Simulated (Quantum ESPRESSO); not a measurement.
# Simulated XPS, UPS and emission spectra of AgI, part 2 of 14

What would valence photoemission of AgI look like, and what sets its shape? Spin–orbit coupling is left out of the bands throughout.

Quantum ESPRESSO 7.5; DFT, LDA, plane waves, ultrasoft GBRV pseudopotentials, scalar-relativistic.

So far, gap on the k-mesh (eV): step 2 (the base run: self-consistent run) 1.05.

The database entry behind the starting cell differs from later determinations by our own check (about 0.3 % short), so it need not match the best structure at ambient conditions.

### 3. The base run: levels for the DOS

The levels for the density of states are solved on the fixed potential, without another SCF cycle.

nscf.in reads:

```
&control
  calculation = 'nscf'
  prefix = 'pes'
  outdir = './tmp'
  pseudo_dir = './pp'
  verbosity = 'high'
/
&system
  ibrav = 0
  nat = 2
  ntyp = 2
  ecutwfc = 40.0
  ecutrho = 200.0
  occupations = 'smearing'
  nbnd = 21
  smearing = 'fd'
  degauss = 0.00147
/
&electrons
  conv_thr = 1.2e-08
  mixing_beta = 0.5
  electron_maxstep = 120
  diago_full_acc = .true.
/
ATOMIC_SPECIES
I 126.9045 i_lda_v1.uspp.F.UPF
Ag 107.8682 ag_lda_v1.4.uspp.F.UPF
CELL_PARAMETERS angstrom
 0.000000000 3.236500000 3.236500000
 3.236500000 0.000000000 3.236500000
 3.236500000 3.236500000 0.000000000
ATOMIC_POSITIONS crystal
I 0.750000000 0.750000000 0.750000000
Ag 0.000000000 0.000000000 0.000000000
K_POINTS automatic
12 12 12 0 0 0
```

Started as:

```bash
$ OMP_NUM_THREADS=1 mpirun -n 4 pw.x -nk 4 -in nscf.in > nscf.out
```

Log:

```text
[banner, memory and clock lines left out]
Program PWSCF v.7.5 starts

          URL

     Atomic positions and unit cell read from directory:
     ./tmp/pes.save/

     Message from routine setup:
     using ibrav=0 with symmetry is DISCOURAGED, use correct ibrav instead

     G-vector sticks info

     bravais-lattice index     =            0
     lattice parameter (alat)  =       8.6495  a.u.
     unit-cell volume          =     457.5657 (a.u.)^3
     number of atoms/cell      =            2
     number of atomic types    =            2
     number of electrons       =        26.00
     number of Kohn-Sham states=           21
     kinetic-energy cutoff     =      40.0000  Ry
     charge density cutoff     =     200.0000  Ry
     Exchange-correlation=  SLA  PZ   NOGX NOGC
                           (   1   1   0   0   0   0   0)

     celldm(1)=   8.649470  celldm(2)=   0.000000  celldm(3)=   0.000000
     celldm(4)=   0.000000  celldm(5)=   0.000000  celldm(6)=   0.000000

     crystal axes: (cart. coord. in units of alat)
               a(1) = (   0.000000   0.707107   0.707107 )
               a(2) = (   0.707107   0.000000   0.707107 )
               a(3) = (   0.707107   0.707107   0.000000 )

     reciprocal axes: (cart. coord. in units 2 pi/alat)
               b(1) = ( -0.707107  0.707107  0.707107 )
               b(2) = (  0.707107 -0.707107  0.707107 )
               b(3) = (  0.707107  0.707107 -0.707107 )

     PseudoPot. # 1 for I  read from file:
     ./pp/i_lda_v1.uspp.F.UPF
     Pseudo is Ultrasoft + core correction, Zval =  7.0
     Generated by new atomic code, or converted to UPF format
     Using radial grid of  893 points,  6 beta functions with:
                l(1) =   0
                l(2) =   0
                l(3) =   1
                l(4) =   1
                l(5) =   2
                l(6) =   2
     Q(r) pseudized with  8 coefficients,  rinner =    1.500   1.500   1.500
                                                       1.500   1.500

     PseudoPot. # 2 for Ag read from file:
     ./pp/ag_lda_v1.4.uspp.F.UPF
     Pseudo is Ultrasoft + core correction, Zval = 19.0
     Generated by new atomic code, or converted to UPF format
     Using radial grid of  887 points,  6 beta functions with:
                l(1) =   0
                l(2) =   0
                l(3) =   1
                l(4) =   1
                l(5) =   2
                l(6) =   2
     Q(r) pseudized with  6 coefficients,  rinner =    1.300   1.300   1.300
                                                       1.300   1.300

     atomic species   valence    mass     pseudopotential
     I                 7.00   126.90450     I ( 1.00)
     Ag               19.00   107.86820     Ag( 1.00)

     24 Sym. Ops. (no inversion) found

                                    s                        frac. trans.

      isym =  1     identity

 cryst.   s( 1) = (     1          0          0      )
                  (     0          1          0      )
                  (     0          0          1      )

 cart.    s( 1) = (  1.0000000 -0.0000000  0.0000000 )
                  ( -0.0000000  1.0000000  0.0000000 )
                  ( -0.0000000  0.0000000  1.0000000 )

      isym =  2     180 deg rotation - cart. axis [0,0,1]

 cryst.   s( 2) = (     0          1         -1      )
                  (     1          0         -1      )
                  (     0          0         -1      )

 cart.    s( 2) = ( -1.0000000  0.0000000  0.0000000 )
                  (  0.0000000 -1.0000000  0.0000000 )
                  (  0.0000000 -0.0000000  1.0000000 )

      isym =  3     180 deg rotation - cart. axis [0,1,0]

 cryst.   s( 3) = (     0         -1          1      )
                  (     0         -1          0      )
                  (     1         -1          0      )

 cart.    s( 3) = ( -1.0000000 -0.0000000 -0.0000000 )
                  (  0.0000000  1.0000000 -0.0000000 )
                  (  0.0000000  0.0000000 -1.0000000 )

      isym =  4     180 deg rotation - cart. axis [1,0,0]

 cryst.   s( 4) = (    -1          0          0      )
                  (    -1          0          1      )
                  (    -1          1          0      )

 cart.    s( 4) = (  1.0000000  0.0000000 -0.0000000 )
                  ( -0.0000000 -1.0000000 -0.0000000 )
                  ( -0.0000000 -0.0000000 -1.0000000 )

      isym =  5     120 deg rotation - cart. axis [-1,-1,-1]

 cryst.   s( 5) = (     0          0          1      )
[...]
cart.    s( 5) = (  0.0000000  1.0000000 -0.0000000 )
[...]
isym =  6     120 deg rotation - cart. axis [-1,1,1]

 cryst.   s( 6) = (     1         -1          0      )
[...]
cart.    s( 6) = ( -0.0000000 -1.0000000 -0.0000000 )
[...]
isym =  7     120 deg rotation - cart. axis [1,1,-1]

 cryst.   s( 7) = (    -1          1          0      )
[...]
cart.    s( 7) = ( -0.0000000  1.0000000  0.0000000 )
[...]
isym =  8     120 deg rotation - cart. axis [1,-1,1]

 cryst.   s( 8) = (     0          0         -1      )
[...]
cart.    s( 8) = (  0.0000000 -1.0000000  0.0000000 )
[...]
isym =  9     120 deg rotation - cart. axis [1,1,1]

 cryst.   s( 9) = (     0          1          0      )
[...]
cart.    s( 9) = ( -0.0000000  0.0000000  1.0000000 )
[...]
isym = 10     120 deg rotation - cart. axis [-1,1,-1]

 cryst.   s(10) = (    -1          0          1      )
[...]
cart.    s(10) = (  0.0000000 -0.0000000  1.0000000 )
[...]
isym = 11     120 deg rotation - cart. axis [1,-1,-1]

 cryst.   s(11) = (     1          0         -1      )
[...]
cart.    s(11) = (  0.0000000  0.0000000 -1.0000000 )
[...]
isym = 12     120 deg rotation - cart. axis [-1,-1,1]

 cryst.   s(12) = (     0         -1          0      )
[...]
cart.    s(12) = ( -0.0000000 -0.0000000 -1.0000000 )
[...]
isym = 13     inv. 180 deg rotation - cart. axis [1,1,0]

 cryst.   s(13) = (     1          0         -1      )
[...]
cart.    s(13) = (  0.0000000 -1.0000000  0.0000000 )
[...]
isym = 14     inv. 180 deg rotation - cart. axis [1,-1,0]

 cryst.   s(14) = (     0          1          0      )
[...]
cart.    s(14) = ( -0.0000000  1.0000000  0.0000000 )
[...]
isym = 15     inv.  90 deg rotation - cart. axis [0,0,-1]

[...]
0.0000   0.0000   0.0000   0.0000   0.0000

          k = 0.1768 0.1768-0.1768 (  1949 PWs)   bands (ev):

   -85.0654 -48.6442 -48.6439 -48.6439  -7.4142   1.0317   1.1899   1.1899
     2.2568   2.2568   3.6251   5.0299   5.0299   7.7873  10.9377  11.5032
    11.5032  14.5562  14.6411  14.6411  17.4138

     occupation numbers
     1.0000   1.0000   1.0000   1.0000   1.0000   1.0000   1.0000   1.0000
     1.0000   1.0000   1.0000   1.0000   1.0000   0.0000   0.0000   0.0000
     0.0000   0.0000   0.0000   0.0000   0.0000

          k = 0.2357 0.2357-0.2357 (  1940 PWs)   bands (ev):

[...]
11.5664  14.3009  15.0374  15.0374  18.6835

     occupation numbers
[...]
0.0000   0.0000   0.0000   0.0000   0.0000

          k = 0.2946 0.2946-0.2946 (  1937 PWs)   bands (ev):

[...]
12.1219  14.2723  15.7698  15.7698  17.9885

     occupation numbers
[...]
0.0000   0.0000   0.0000   0.0000   0.0000

          k =-0.3536-0.3536 0.3536 (  1946 PWs)   bands (ev):

[...]
12.3841  14.3675  16.3498  16.3498  17.4108

     occupation numbers
[...]
0.0000   0.0000   0.0000   0.0000   0.0000

          k = 0.1179 0.0000-0.0000 (  1957 PWs)   bands (ev):

[...]
11.2277  14.3794  14.7444  15.6106  16.4938

     occupation numbers
[...]
0.0000   0.0000   0.0000   0.0000   0.0000

          k = 0.1768 0.0589-0.0589 (  1968 PWs)   bands (ev):

[...]
occupation numbers
[...]
k = 0.2357 0.1179-0.1179 (  1954 PWs)   bands (ev):

[...]
occupation numbers
[...]
k = 0.2946 0.1768-0.1768 (  1959 PWs)   bands (ev):

[...]
occupation numbers
[...]
k = 0.3536 0.2357-0.2357 (  1954 PWs)   bands (ev):

[...]
occupation numbers
[...]
k =-0.2946-0.4125 0.4125 (  1956 PWs)   bands (ev):

[...]
occupation numbers
[...]
k =-0.2357-0.3536 0.3536 (  1953 PWs)   bands (ev):

[...]
occupation numbers
[...]
k =-0.1768-0.2946 0.2946 (  1952 PWs)   bands (ev):

[...]
occupation numbers
[...]
k =-0.1179-0.2357 0.2357 (  1960 PWs)   bands (ev):

[...]
occupation numbers
[...]
k =-0.0589-0.1768 0.1768 (  1953 PWs)   bands (ev):

[...]
k =-0.0000-0.1179 0.1179 (  1959 PWs)   bands (ev):

[...]
k = 0.2357 0.0000-0.0000 (  1960 PWs)   bands (ev):

[...]
k = 0.2946 0.0589-0.0589 (  1965 PWs)   bands (ev):

[...]
k = 0.3536 0.1179-0.1179 (  1955 PWs)   bands (ev):

[...]
k = 0.4125 0.1768-0.1768 (  1955 PWs)   bands (ev):

[...]
k =-0.2357-0.4714 0.4714 (  1954 PWs)   bands (ev):

[...]
k =-0.1768-0.4125 0.4125 (  1967 PWs)   bands (ev):

[...]
k =-0.1179-0.3536 0.3536 (  1952 PWs)   bands (ev):

[...]
k =-0.0589-0.2946 0.2946 (  1954 PWs)   bands (ev):

[...]
k = 0.0000-0.2357 0.2357 (  1957 PWs)   bands (ev):

[...]
k = 0.3536 0.0000 0.0000 (  1964 PWs)   bands (ev):

[...]
k = 0.4125 0.0589-0.0589 (  1968 PWs)   bands (ev):

[...]
k = 0.4714 0.1179-0.1179 (  1958 PWs)   bands (ev):

[...]
k =-0.1768-0.5303 0.5303 (  1949 PWs)   bands (ev):

[...]
k =-0.1179-0.4714 0.4714 (  1956 PWs)   bands (ev):

[...]
k =-0.0589-0.4125 0.4125 (  1951 PWs)   bands (ev):

[...]
k = 0.0000-0.3536 0.3536 (  1959 PWs)   bands (ev):

[...]
k = 0.4714 0.0000-0.0000 (  1980 PWs)   bands (ev):

[...]
k = 0.5303 0.0589-0.0589 (  1961 PWs)   bands (ev):

[...]
k =-0.1179-0.5893 0.5893 (  1965 PWs)   bands (ev):

[...]
k =-0.0589-0.5303 0.5303 (  1946 PWs)   bands (ev):

[...]
k = 0.5893 0.0000-0.0000 (  1980 PWs)   bands (ev):

[...]
k = 0.0000-0.5893 0.5893 (  1948 PWs)   bands (ev):

[...]
k =-0.7071 0.0000 0.0000 (  1964 PWs)   bands (ev):

[...]
k = 0.2357 0.1179 0.0000 (  1964 PWs)   bands (ev):

[...]
k = 0.2946 0.1768-0.0589 (  1959 PWs)   bands (ev):

[...]
k = 0.3536 0.2357-0.1179 (  1949 PWs)   bands (ev):

[...]
k = 0.3536 0.1179 0.0000 (  1963 PWs)   bands (ev):

[...]
k = 0.4125 0.1768-0.0589 (  1955 PWs)   bands (ev):

[...]
k = 0.0000-0.2357 0.3536 (  1946 PWs)   bands (ev):

[...]
k = 0.4714 0.1179-0.0000 (  1957 PWs)   bands (ev):

[...]
k = 0.0000-0.3536 0.4714 (  1958 PWs)   bands (ev):

[...]
k =-0.1179-0.5893 0.7071 (  1962 PWs)   bands (ev):

[...]
k =-0.0589-0.5303 0.6482 (  1955 PWs)   bands (ev):

[...]
k =-0.0000-0.4714 0.5893 (  1935 PWs)   bands (ev):

[...]
k =-0.7071 0.1179-0.0000 (  1952 PWs)   bands (ev):

[...]
k =-0.2357-0.4714 0.7071 (  1961 PWs)   bands (ev):

[...]
occupation numbers
[...]
k =-0.1768-0.4125 0.6482 (  1955 PWs)   bands (ev):

[...]
occupation numbers
[...]
k =-0.1179-0.3536 0.5893 (  1944 PWs)   bands (ev):

[...]
occupation numbers
[...]
k =-0.1179-0.4714 0.7071 (  1952 PWs)   bands (ev):

[...]
occupation numbers
[...]
k =-0.0589-0.4125 0.6482 (  1943 PWs)   bands (ev):

[...]
12.7704  14.7868  16.5505  17.2419  18.0622

     occupation numbers
[...]
0.0000   0.0000   0.0000   0.0000   0.0000

          k = 0.0000-0.3536 0.5893 (  1940 PWs)   bands (ev):

[...]
12.8929  14.5023  16.0195  17.9836  18.0549

     occupation numbers
[...]
0.0000   0.0000   0.0000   0.0000   0.0000

          k =-0.7071 0.2357 0.0000 (  1940 PWs)   bands (ev):

   -85.0653 -48.6443 -48.6441 -48.6439  -7.1597   0.9947   1.4770   1.6076
     2.2500   2.5115   2.5148   3.2885   3.6908   9.7545   9.7723  12.5585
    12.6900  15.2005  17.0654  17.0721  17.3082

     occupation numbers
     1.0000   1.0000   1.0000   1.0000   1.0000   1.0000   1.0000   1.0000
     1.0000   1.0000   1.0000   1.0000   1.0000   0.0000   0.0000   0.0000
     0.0000   0.0000   0.0000   0.0000   0.0000

          k =-0.7071 0.3536 0.0000 (  1964 PWs)   bands (ev):

   -85.0653 -48.6445 -48.6443 -48.6441  -7.1595   1.1531   1.3432   1.6062
     2.1933   2.4826   2.5840   3.1768   3.7192  10.0627  10.4539  11.6292
    12.2965  15.2824  16.9422  17.2125  17.3003

     occupation numbers
     1.0000   1.0000   1.0000   1.0000   1.0000   1.0000   1.0000   1.0000
     1.0000   1.0000   1.0000   1.0000   1.0000   0.0000   0.0000   0.0000
     0.0000   0.0000   0.0000   0.0000   0.0000

     the Fermi energy is     5.9558 ev
     (compare with:     5.9710 eV, computed in scf)

     XML data file, pseudopotentials, collected wavefunctions

                                        0.00s GPU  (     677 calls)
```

Run time: 9.2 s. Hardware: 4 MPI ranks of Intel Xeon Platinum 8488C (Sapphire Rapids), shared host; 36 s of CPU time.

This step gave:

```
Fermi energy : 5.956 eV
```

(Part 2 of 14 ends here.)

[Logs are printed without paths, hosts, clocks, repeated set-up lines and the standing remarks that a program may print on its own settings, such as how far it seeks lower states.]

[Hosts, paths, dates, database ids (printed as entryN), source tags and the programs' standing remarks are cut or masked in the printed files.]

[Maps of the electrostatic potential energy from the unnamed code leave out the sawtooth potential of an applied field or a dipole correction, so their vacuum need not be flat; work functions include it.]

[Peak lists hold at most the 14 tallest peaks of each spectrum; further lines can be left out.]
